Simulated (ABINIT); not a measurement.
Two runs on NaF (Villiaumite).

The database entry behind the starting cell differs from later determinations by our own check (0.1 to 0.3 % short, probably kX units), so it need not match the best structure at ambient conditions.

It takes space group Fm-3m (No. 225, cubic). Conventional cell: a = 4.620 Å, b = 4.620 Å, c = 4.620 Å, α = 90.00°, β = 90.00°, γ = 90.00°. Nearest to Na lie 6 F at 2.31 Å. Nearest to F lie 6 Na at 2.31 Å. Farther neighbours and most contacts between anions are not listed.

```
Na F
1.0
     0.00000    2.31000    2.31000
     2.31000    0.00000    2.31000
     2.31000    2.31000    0.00000
Na F
1 1
Direct
  0.00000 0.00000 0.00000
  0.50000 0.50000 0.50000
```

The cell and positions come from the Crystallography Open Database and are kept as given unless a step says otherwise.

The first (ABINIT, G0W0 on PBE, norm-conserving files, 4×4×4 mesh, 121 bands, screening to 217.7 eV, Godby-Needs plasmon pole) moved the gap on the mesh from 6.39 eV to 10.52 eV.

**Question.** What gap does the second give (ABINIT, QSGW on PBE, norm-conserving files, 4×4×4 mesh, 121 bands, screening to 217.7 eV, Godby-Needs plasmon pole, carried to self-consistency)?

12.64 eV, that is +2.13 eV from the first. Updating levels and orbitals weakens the screening, and without vertex terms the gap overshoots.

The 4×4×4 mesh is coarse for this cell, which bears on the long-range parts of exchange and screening.

In the updated screening the q = 0 part is built from Kohn-Sham bands under a rigid shift, the other q from the quasiparticle levels.

Wall times in the study that this comes from, which may hold more runs than are used here (ABINIT, PBE, NaF, 2 atoms, cutoff 38 Ha), all on 8 MPI ranks of Intel Xeon 6975P-C (Granite Rapids), shared host:

| run | k-mesh | bands | screening cutoff | frequencies | runs | wall time |
| --- | --- | --- | --- | --- | --- | --- |
| SCF | 8×8×8 | – | – | – | 1 | 5.1 s |
| states at fixed density | 4×4×4 | 129 | – | – | 1 | 5 s |
| screening | 4×4×4 | 121 | 8 Ha | plasmon pole | 1 | 6 s |
| G0W0 self-energy | 4×4×4 | 121 | 8 Ha | plasmon pole | 1 | 2.7 s |
| QSGW self-energy, one cycle | 4×4×4 | 121 | 8 Ha | plasmon pole | 5 | 48 s each |
| screening, one cycle | 4×4×4 | 121 | 8 Ha | plasmon pole | 8 | 2.1 to 6.7 s each |

Each time is that of one step. Some steps read the files of earlier runs, which need not all be listed here.

[Paths, hosts, dates, memory and timing lines, banners, echoed tables and standing remarks are left out of the program output.]

[Logs are printed without paths, hosts, clocks, repeated set-up lines and the standing remarks that a program may print on its own settings, such as how far it seeks lower states.]

[Runs of the session that timed out or met a known fault of the program may be left out.]

[Hosts, paths, dates, database ids (printed as entryN), source tags and the programs' standing remarks are cut or masked in the printed files.]

[G0W0 gaps are taken among the corrected bands and points alone; a level outside them can change the order at an edge.]

[Where the unnamed code stands beside ABINIT at settings called matched, ABINIT's density can come from a denser mesh and the files from another edition; pairs whose starting gaps differed by over 0.03 eV were left out, so agreement reads better than it is.]
